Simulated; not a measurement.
# N_i (6-fold void) in Al3GaN4 (Pm), charge −1, part 2 of 2

One charge state (−1) of a self-interstitial in Al3GaN4 (Pm), run in a cell of 96 host atoms with 1 N put in.

Plane-wave PAW DFT, PBEsol and r2SCAN; relaxation and single points of a defect supercell at fixed charge in a uniform background.

So far: Starting point; Geometry, PBEsol.

In doubt: warnings of the run leave room for a lower electronic state (step 2), so energies may not be the lowest and differences between runs may mislead.

## 2. Geometry, PBEsol (continued)

Level of this step: plane-wave PAW DFT, PBEsol; relaxation of all atoms of a defect supercell at fixed charge in a uniform background.

Step by step:

| step | energy less that of the first step (eV) | largest force component (eV/Å) |
| --- | --- | --- |
| 1 | 0.0000 | 3.7498 |
| 2 | -3.6230 | 2.1521 |
| 3 | -5.2099 | 1.8624 |
| 4 | -5.7614 | 1.8029 |
| 5 | -6.2513 | 1.3400 |
| 6 | -6.5702 | 1.2362 |
| 7 | -6.7524 | 1.1160 |
| 8 | -6.8845 | 0.6716 |
| 9 | -7.0936 | 0.9442 |
| 10 | -7.3027 | 1.1686 |
| 11 | -7.5841 | 0.6479 |
| 12 | -7.6415 | 0.0597 |
| 13 | -7.6415 | 0.0596 |
| 14 | -7.6418 | 0.0776 |
| 15 | -7.6425 | 0.0136 |
| 16 | -7.6425 | 0.0136 |

The atoms that moved most (Å, from the sites as typed, ahead of the random displacement, the mean shift of all atoms taken out):

| atom | dx | dy | dz | length |
| --- | --- | --- | --- | --- |
| N97 | -0.752 | 0.786 | -0.655 | 1.270 |
| N24 | 0.180 | 0.748 | 0.301 | 0.826 |
| Al1 | -0.041 | -0.203 | -0.047 | 0.212 |
| Al17 | -0.040 | 0.169 | -0.043 | 0.179 |
| N8 | 0.004 | -0.128 | -0.002 | 0.128 |
| N7 | 0.007 | -0.046 | 0.118 | 0.127 |
| N23 | 0.008 | 0.024 | 0.123 | 0.125 |
| Ga20 | 0.021 | -0.012 | 0.096 | 0.099 |

The largest force component ends at 0.0136 eV/Å, within the tolerance of 0.02 eV/Å. The energy fell by 7.64 eV, counted from the randomly displaced start.

Neighbours of N97 at the end:

| atom | distance (Å) |
| --- | --- |
| N24 | 1.526 |
| Al1 | 1.768 |
| Al67 | 1.898 |
| Ga20 | 1.983 |
| N8 | 2.503 |
| N7 | 2.749 |
| N54 | 2.794 |
| Al17 | 2.906 |
| Ga4 | 2.907 |
| Al51 | 2.910 |
| N69 | 2.940 |

Among the atoms that came to bonding distance: N24–N97 1.53 Å (from 2.05).

## 3. Single point

The relaxed structure is kept and the sampling changed to a 2×2×2 shifted mesh. This run also reports how far each state near the gap is spread.

The sampling is now a 2×2×2 shifted mesh.

qm1.point/input.yaml

```yaml
crystal:
  checkpoint: "../qm1.relax_smeared.run"
  host: checkpoint
total_charge: -1
basis:
  ecutwfc: 420
  xc_grid: 2
hamiltonian:
  xc: pbesol
kpoints:
  mp_grid: { grid: [2, 2, 2], shift: [0.5, 0.5, 0.5] }
scf:
  occupations: { method: fermi_dirac, width: 0.01 }
  max_iter: 100
output:
  forces: true
  eigenvalues: true
  charged_corrections:
    epsilon: [4.99, 4.79, 4.8]
    static_epsilon: [9.98, 8.63, 8.67]
    defect_position: [0.404496, 0.166667, 0.25014]
  eigenstates: { localisation: true }
  populations: true
  band_densities: [{ bands: [v1, v1] }, { bands: [c1, c1] }]
  write_density: true
  write_potential: true
  volumetric_format: npy
  elf: true
checkpoint:
  read: "../qm1.relax_smeared.run"
  write: "../qm1.point.run"
  compress: false
  write_wavefunctions: false
  write_every: 100000
```

Launch:

```
$ dft run input.yaml --threads 8 --pin off --max-ram 14131MiB --backend cpu --events-out ev --progress --plain --runs-dir out
```

Numbers of over 12 decimals in the logs are rounded to 6 here.

The log of the run:

```text
[...]
crystal.checkpoint: the structure is that of <dir>, a `relax` run, at its step 16: its result, under pbesol at a charge of -1 e; 97 atoms read, 0 with a starting moment; crystal.structure_sha256 for this input is
[...]
Crystal: 97 atoms, lattice volume = 1026.364 Å³
Basis set: ecut = 420 eV, 20007 PW (Γ), exchange–correlation on 144×128×150 points (8 copies of the dense FFT grid, shifted against one another)
Bands: 352, of which v1, the nominal top of the filled ones, is band 255 counted from 1 (254 counted from 0)
Symmetry: 1 space group operations
[...]
k-points: 4 of 8 (time reversal used)
[...]
Stability of the state it starts from, as read at its close in the unpolarized treatment: not read negative (Ritz values of 1 − χ₀K, real part plus size of imaginary part, from 1.3 to 3.6, by its mixing steps under no symmetry)
[...]
SCF iter   6: F=-82452.283555 eV  HF=-82452.283555 eV  |F-HF|=1.75e-10  |Δ(HF+E_count)|=   6.90e-9  Δρ=2.19e-7  dr2=6.43e-10  ethr=1.67e-12  ⟨swp⟩=5.2  Hψ=7336  notcnv=0
SCF 1 converged in 6 iterations: F = -82452.283555 eV  dr2 = 6.43e-10
[...]
SCF converged after 6 iterations
Free energy (F): -82452.283555 eV
[...]
Internal energy: -82452.283555 eV  (E = F + TS)
E sigma→0 (E₀):  -82452.283555 eV
Fermi energy:    10.799224 eV
[...]
--- Forces (eV/Å), atoms counted from 1 ---
  atom   1  Al     0.00185468     0.00078388     0.00126209
  atom   2  Al     0.00526461     0.00151055     0.00377435
  [... 1 atom left out ...]
  atom   4  Ga    -0.00146439     0.00138164     0.00143958
  [... 2 atoms left out ...]
  atom   7  N     -0.00316796    -0.01101041     0.00240054
  atom   8  N      0.00066244     0.00286681    -0.00517395
  [... 11 atoms left out ...]
  atom  20  Ga     0.00189506     0.00435395    -0.00199303
  [... 29 atoms left out ...]
  atom  50  Al    -0.00219588    -0.00331582     0.00394131
  atom  51  Al    -0.00364601    -0.00147896     0.00468387
  [... 1 atom left out ...]
  atom  53  N     -0.00041949     0.00168784    -0.00126156
  [... 13 atoms left out ...]
  atom  67  Al    -0.00380582     0.00307285     0.00585592
  [... 1 atom left out ...]
  atom  69  N     -0.00082247    -0.00000995    -0.00131567
  [... 27 atoms left out ...]
  atom  97  N      0.00010862     0.00042146     0.01485714
  max |Σ_I F_I| component: 9.66e-5 eV/Å
[...]
F Makov-Payne    = n/a  (the rows are of the electrons' constant alone; dft place-levels tells what screens the charge)
[...]
--- Band table (eV) ---
[...]
[... further k-points left out ...]
--- Löwdin populations: 97 sites ---
  site symbol       q [e]
     0     Al      1.9324
     1     Al      1.9180
  [... 1 atom left out ...]
     3     Ga     12.2614
  [... 2 atoms left out ...]
     6      N      5.8861
     7      N      5.9492
  [... 11 atoms left out ...]
    19     Ga     12.2371
  [... 29 atoms left out ...]
    49     Al      1.9145
    50     Al      1.9145
  [... 1 atom left out ...]
    52      N      5.9340
  [... 13 atoms left out ...]
    66     Al      1.9077
  [... 1 atom left out ...]
    68      N      5.9372
  [... 27 atoms left out ...]
    96      N      5.6990
  spilling = 0.005642 (of n_electrons = 510.000000)
--- Band densities, each state counted as filled ---
  window                                       electrons  max residual (eV)  cut levels
  bands: [v1, v1]                               2.000000             2.1e-9           0
  bands: [c1, c1]                               2.000000             4.4e-6           0
```

It took 90 s on 8 threads of Arm Neoverse V1, shared host; peak memory 6.3 GiB.

The column dr2 measures how far the density is from self-consistency, as an energy; F and HF (Harris–Foulkes) agree once it is small.

Under PBEsol at a 2×2×2 shifted mesh the largest force component on this structure is 0.02 eV/Å.

From eigenstates.tsv, first k-point; energies on the run's zero. The participation number counts the atoms that a state is spread over, of 97; bands count from 0.

| spin | band | energy (eV) | occupation | participation | largest share on | share |
| --- | --- | --- | --- | --- | --- | --- |
| both | 249 | 7.403 | 2.00 | 45.5 | N23 | 0.05 |
| both | 250 | 7.546 | 2.00 | 55.5 | N40 | 0.04 |
| both | 251 | 7.580 | 2.00 | 48.6 | N23 | 0.05 |
| both | 252 | 7.695 | 2.00 | 12.3 | N8 | 0.18 |
| both | 253 | 8.921 | 2.00 | 4.7 | N24 | 0.32 |
| both | 254 | 9.612 | 2.00 | 4.7 | N97 | 0.32 |
| both | 255 | 11.983 | 0.00 | 83.9 | N15 | 0.02 |
| both | 256 | 12.402 | 0.00 | 88.3 | Al19 | 0.02 |
| both | 257 | 12.712 | 0.00 | 82.2 | Ga12 | 0.02 |
| both | 258 | 12.869 | 0.00 | 77.5 | Al1 | 0.03 |
| both | 259 | 12.978 | 0.00 | 85.2 | Al74 | 0.02 |

Under PBEsol at the first k-point of a 2×2×2 shifted mesh, the highest filled state is spread over 5 of 97 atoms, and the lowest empty one, 2.37 eV above it, is spread over 84 of 97 atoms.

Löwdin populations of the atoms near the centre, and their excess over far atoms of the same element, which can also hold differences between inequivalent host sites (the log counts sites from 0):

| atom | distance from the centre (Å) | electrons | excess |
| --- | --- | --- | --- |
| N97 | 1.27 | 5.699 | -0.247 |
| Al67 | 2.02 | 1.908 | -0.014 |
| Al51 | 2.04 | 1.914 | -0.007 |
| Al50 | 2.05 | 1.915 | -0.007 |
| N8 | 2.15 | 5.949 | 0.003 |
| N7 | 2.17 | 5.886 | -0.060 |
| Ga4 | 2.35 | 12.261 | -0.027 |
| N53 | 2.37 | 5.934 | -0.012 |

Smooth density of the highest filled band in the ac plane at fractional y = 0.167, through the centre, with atoms of Al and N within 0.45 Å of it.

Values in units of 1e-2 Å⁻³, 13 rows by 16 columns, each cell a mean:
```
0.0 0.0 0.0 0.1 1.2 1.8 0.1 0.0 0.0 0.0 0.0 0.0 0.2 0.1 0.0 0.0
0.0 0.0 0.0 0.0 0.3 0.5 0.0 0.0 0.0 0.0 0.0 0.0 0.0 0.1 0.1 0.0
0.0 0.0 0.0 0.1 0.2 0.2 0.0 0.0 0.0 0.0 0.0 0.0 0.0 0.0 0.0 0.0
0.0 0.0 0.0 0.0 0.0 0.0 0.0 0.0 0.0 0.0 0.0 0.0 0.0 0.0 0.0 0.0
0.0 0.0 0.0 0.0 0.0 0.0 0.0 0.0 0.0 0.1 0.1 0.0 0.0 0.0 0.0 0.0
0.0 0.0 0.0 0.0 0.3 0.7 0.3 0.0 0.3 0.1 0.1 0.0 0.0 0.0 0.0 0.0
0.0 0.0 0.0 0.1 1.1 3.3 0.6 0.1 0.0 0.0 0.0 0.0 0.0 0.0 0.0 0.0
0.0 0.0 0.0 0.5 6.9 8.0 0.3 0.0 0.0 0.0 0.0 0.0 0.0 0.0 0.0 0.0
0.0 0.0 0.0 0.2 1.0 1.2 0.1 0.0 0.0 0.0 0.0 0.0 0.0 0.0 0.0 0.0
0.0 0.0 0.3 1.3 3.8 3.6 0.7 0.1 0.0 0.0 0.0 0.0 0.0 0.0 0.0 0.0
0.0 0.0 0.2 0.9 1.7 1.9 1.1 0.1 0.1 0.1 0.0 0.0 0.0 0.0 0.0 0.0
0.0 0.1 0.0 0.1 1.1 5.2 2.6 0.3 2.3 1.2 0.6 0.1 0.0 0.0 0.0 0.0
0.1 0.0 0.0 0.1 0.2 0.7 0.4 0.1 0.7 0.5 0.6 0.2 0.0 0.0 0.0 0.0
```
Columns run along a (10.1 Å), rows up along c (10.8 Å). Atoms in or near the plane, at fractional coordinates: Al at (0.25, 0.08), Al at (0.00, 0.42), N at (0.06, 0.08), N at (0.31, 0.43), Al at (0.25, 0.59), Al at (0.00, 0.92), N at (0.06, 0.59), N at (0.31, 0.92), Al at (0.75, 0.08), Al at (0.50, 0.42), N at (0.57, 0.08), N at (0.82, 0.42), Al at (0.75, 0.58), Al at (0.50, 0.92) and more.

Smooth density of the lowest empty band in the ac plane at fractional y = 0.167, through the centre, with atoms of Al and N within 0.45 Å of it.

Ten even steps from '_' (0.01 × 1e-2 Å⁻³) to '@' (4.39 × 1e-2 Å⁻³), each cell a mean:
```
______________..::..________________________..__________
______________==@@++..____________________::**==..______
______________--%%**..____________________::##**::______
________________..____________________________..________
________________________________________________________
______________________________________....______________
________________________________________________________
________________________________________________________
__....________________________....______________________
::==--..____________________..----..____________________
..::::________________________::..______________________
________________________________________________________
________________::..________________________....________
______________::++==..____________________::++==..______
______________..----..____________________..++++..______
________________________________________________________
________________________________________________________
________________________________________________________
________________________________________________________
________________________________________________________
________________________________________________________
..----..____________________..--::..____________________
..====..____________________..--::..____________________
________________________________________________________
```
Columns run along a (10.1 Å), rows up along c (10.8 Å). Atoms in or near the plane, at fractional coordinates: Al at (0.25, 0.08), Al at (0.00, 0.42), N at (0.06, 0.08), N at (0.31, 0.43), Al at (0.25, 0.59), Al at (0.00, 0.92), N at (0.06, 0.59), N at (0.31, 0.92), Al at (0.75, 0.08), Al at (0.50, 0.42), N at (0.57, 0.08), N at (0.82, 0.42), Al at (0.75, 0.58), Al at (0.50, 0.92) and more.

Valence density in the ac plane at fractional y = 0.167, through the centre, with atoms of Al and N within 0.45 Å of it. It is the smooth field of the valence electrons, not physical close to the nuclei.

Values in e/Å³, 13 rows by 16 columns, each cell a mean:
```
0.2 0.2 0.1 0.3 1.9 2.4 0.7 0.2 0.2 0.2 0.1 0.3 1.8 2.4 0.7 0.2
0.1 0.1 0.1 0.3 1.5 2.0 0.6 0.1 0.1 0.1 0.1 0.3 1.5 2.0 0.7 0.1
0.1 0.1 0.1 0.1 0.2 0.2 0.1 0.1 0.1 0.1 0.1 0.1 0.2 0.2 0.1 0.1
0.1 0.1 0.1 0.1 0.1 0.1 0.1 0.1 0.1 0.1 0.1 0.1 0.1 0.1 0.1 0.1
1.1 1.3 0.4 0.1 0.1 0.1 0.1 0.2 1.1 1.3 0.4 0.1 0.1 0.1 0.1 0.2
2.2 2.7 0.8 0.2 0.1 0.2 0.1 0.4 2.2 2.8 0.8 0.1 0.1 0.2 0.1 0.4
0.5 0.5 0.2 0.3 1.2 1.5 0.5 0.2 0.5 0.5 0.2 0.2 0.9 1.1 0.4 0.2
0.1 0.1 0.1 0.3 2.1 2.8 0.8 0.1 0.1 0.1 0.1 0.3 2.1 3.0 1.0 0.2
0.1 0.1 0.1 0.1 0.4 0.4 0.2 0.1 0.1 0.1 0.1 0.1 0.5 0.6 0.3 0.1
0.1 0.1 0.1 0.1 0.2 0.3 0.2 0.1 0.1 0.1 0.0 0.1 0.1 0.1 0.0 0.1
0.3 0.3 0.1 0.2 0.4 0.6 0.3 0.1 0.3 0.3 0.2 0.1 0.1 0.1 0.1 0.1
2.1 2.5 0.7 0.1 0.2 0.3 0.2 0.3 1.8 2.7 0.9 0.2 0.1 0.1 0.1 0.3
1.5 1.7 0.5 0.2 0.3 0.3 0.2 0.3 1.3 1.8 0.6 0.2 0.3 0.3 0.2 0.3
```
Columns run along a (10.1 Å), rows up along c (10.8 Å). Atoms in or near the plane, at fractional coordinates: Al at (0.25, 0.08), Al at (0.00, 0.42), N at (0.06, 0.08), N at (0.31, 0.43), Al at (0.25, 0.59), Al at (0.00, 0.92), N at (0.06, 0.59), N at (0.31, 0.92), Al at (0.75, 0.08), Al at (0.50, 0.42), N at (0.57, 0.08), N at (0.82, 0.42), Al at (0.75, 0.58), Al at (0.50, 0.92) and more.

## 4. Single point, r2SCAN

r2SCAN on the same structure is run to see how far the result rests on the functional, though not on the errors that semilocal functionals share; the sampling changes too, to one point at (¼, ¼, ¼), so differences hold both changes.

The sampling is now one point at (¼, ¼, ¼).

qm1.r2scan/input.yaml

```yaml
crystal:
  checkpoint: "../qm1.relax_smeared.run"
  host: checkpoint
total_charge: -1
basis:
  ecutwfc: 500
  xc_grid: 2
hamiltonian:
  xc: r2scan
kpoints:
  mp_grid: { grid: [1, 1, 1], shift: [0.25, 0.25, 0.25] }
scf:
  occupations: { method: fermi_dirac, width: 0.01 }
  max_iter: 100
output:
  forces: true
  eigenvalues: true
  charged_corrections:
    epsilon: [4.99, 4.79, 4.8]
    static_epsilon: [9.98, 8.63, 8.67]
    defect_position: [0.404496, 0.166667, 0.25014]
checkpoint:
  write: "../qm1.r2scan.run"
  compress: false
  write_wavefunctions: false
  write_every: 100000
```

The log of the run:

```text
[...]
Crystal: 97 atoms, lattice volume = 1026.364 Å³
Basis set: ecut = 500 eV, 25977 PW (Γ), exchange–correlation on 150×144×160 points (8 copies of the dense FFT grid, shifted against one another)
Bands: 352, of which v1, the nominal top of the filled ones, is band 255 counted from 1 (254 counted from 0)
Symmetry: 1 space group operations
[...]
k-points: 1
[...]
SCF iter   1: F=—  HF=-83908.669747 eV  |F-HF|=—  |Δ(HF+E_count)|=         —  Δρ=7.16e-3  dr2=6.03e-1  dr2_τ=6.91e0  ethr=1.77e-3  ⟨swp⟩=6.0  Hψ=1437  notcnv=0  defer=82
[...]
SCF iter   3: F=—  HF=-83911.725673 eV  |F-HF|=—  |Δ(HF+E_count)|=   8.43e-3  Δρ=2.62e-3  dr2=4.89e-2  dr2_τ=8.39e-3  ethr=5.08e-5  ⟨swp⟩=5.0  Hψ=529  notcnv=0  defer=33
[...]
E sigma→0 (E₀):  -83911.702945 eV
Fermi energy:    11.034827 eV
[...]
--- Forces (eV/Å), atoms counted from 1 ---
  atom   1  Al     0.10744877     0.05212650     0.12294430
  atom   2  Al    -0.02018778     0.00495626    -0.00695634
  [... 1 atom left out ...]
  atom   4  Ga     0.01901534    -0.02072638     0.01059679
  [... 2 atoms left out ...]
  atom   7  N      0.03182241     0.01592579     0.09030078
  atom   8  N     -0.02692169    -0.04452332    -0.13055350
  [... 11 atoms left out ...]
  atom  20  Ga     0.11977741     0.00332072    -0.14783314
  [... 29 atoms left out ...]
  atom  50  Al    -0.02903334    -0.00398380     0.03310004
  atom  51  Al    -0.02092041    -0.04084155     0.00983700
  [... 1 atom left out ...]
  atom  53  N     -0.05188394     0.00876475     0.00226276
  [... 13 atoms left out ...]
  atom  67  Al    -0.25584375     0.00370127     0.05040324
  [... 1 atom left out ...]
  atom  69  N     -0.05329308    -0.00276129     0.01288696
  [... 27 atoms left out ...]
  atom  97  N     -0.04331020    -0.20546452    -0.12140565
  max |Σ_I F_I| component: 8.40e-2 eV/Å
[...]
--- Band table (eV) ---
[...]
[key lines of the parts left out:]
SCF converged after 9 iterations
Free energy (F): -83911.702945 eV
```

Elapsed: 30 s, on 8 threads; peak memory 2.8 GiB.

Under r2SCAN at one point at (¼, ¼, ¼) the largest force component on this structure is 0.26 eV/Å, so it isn't at rest in these settings. Filled and empty levels lie 2.86 eV apart, against 2.37 eV under PBEsol at the same k-points.

## 5. Results

```json
{
 "charge": "−1",
 "total moment": "none, the run has no spin polarisation",
 "energy gained in the first finished relaxation of this state as set up": "7.64 eV, from the start as set up",
 "largest displacement from the places given at the start (PBEsol)": "1.27 Å",
 "neighbours of N97 (PBEsol)": "N 1.53, Al 1.77, Al 1.90, Ga 1.98, N 2.50, N 2.75, N 2.79 Å",
 "correction by place-levels, image charge and alignment (PBEsol)": "0.15 eV",
 "highest filled state at the first k-point": "spread over 5 of 97 atoms",
 "lowest empty state at the first k-point": "2.37 eV above it, spread over 84 of 97 atoms"
}
```

**Reading.** At charge −1 the cell relaxes by 7.64 eV from its start (a figure that depends in part on that start) in its first finished relaxation; after the last one (PBEsol) atoms stand up to 1.27 Å from the places given at the start; at the first k-point the highest filled state is spread over 5 of 97 atoms and the lowest empty one lies 2.37 eV above it. place-levels (PBEsol) holds charge −1 at 0 μB (lowest) and 2 μB (2.09 eV over the lowest), and puts (0/−1) at 2.31 eV and (−1/−2) at 4.55 eV (no change of the lowest state) above the valence top, with a gap of 3.48 eV. The energy fell by 7.643 eV from the randomly displaced start; against the sites as typed, N97 ends farthest off, by 1.27 Å, once the mean shift is taken out. N97 ends 1.27 Å from where it was put, so the defect's name tells the start alone. Against a neutral run at the same places, place-levels reads the difference in charge as narrow (1.26 Å where it is widest against the cell, wide from 1.63 Å); the carrier so read can be that of either run. Fixed occupations did not converge here, and a width of 0.01 eV did. What this leaves open: PBEsol makes the gap too small and tends to spread out bound carriers.

[Logs are printed without paths, hosts, clocks, repeated set-up lines and the standing remarks that a program may print on its own settings, such as how far it seeks lower states.]

[Hosts, paths, dates, database ids (printed as entryN), source tags and the programs' standing remarks are cut or masked in the printed files.]

[A defect's name tells the site on which it was built; relaxed atoms can leave that site.]

[For some hosts the program warned that the k-mesh of the response run may be too coarse for force constants and the static dielectric constant; such warnings are not shown here.]
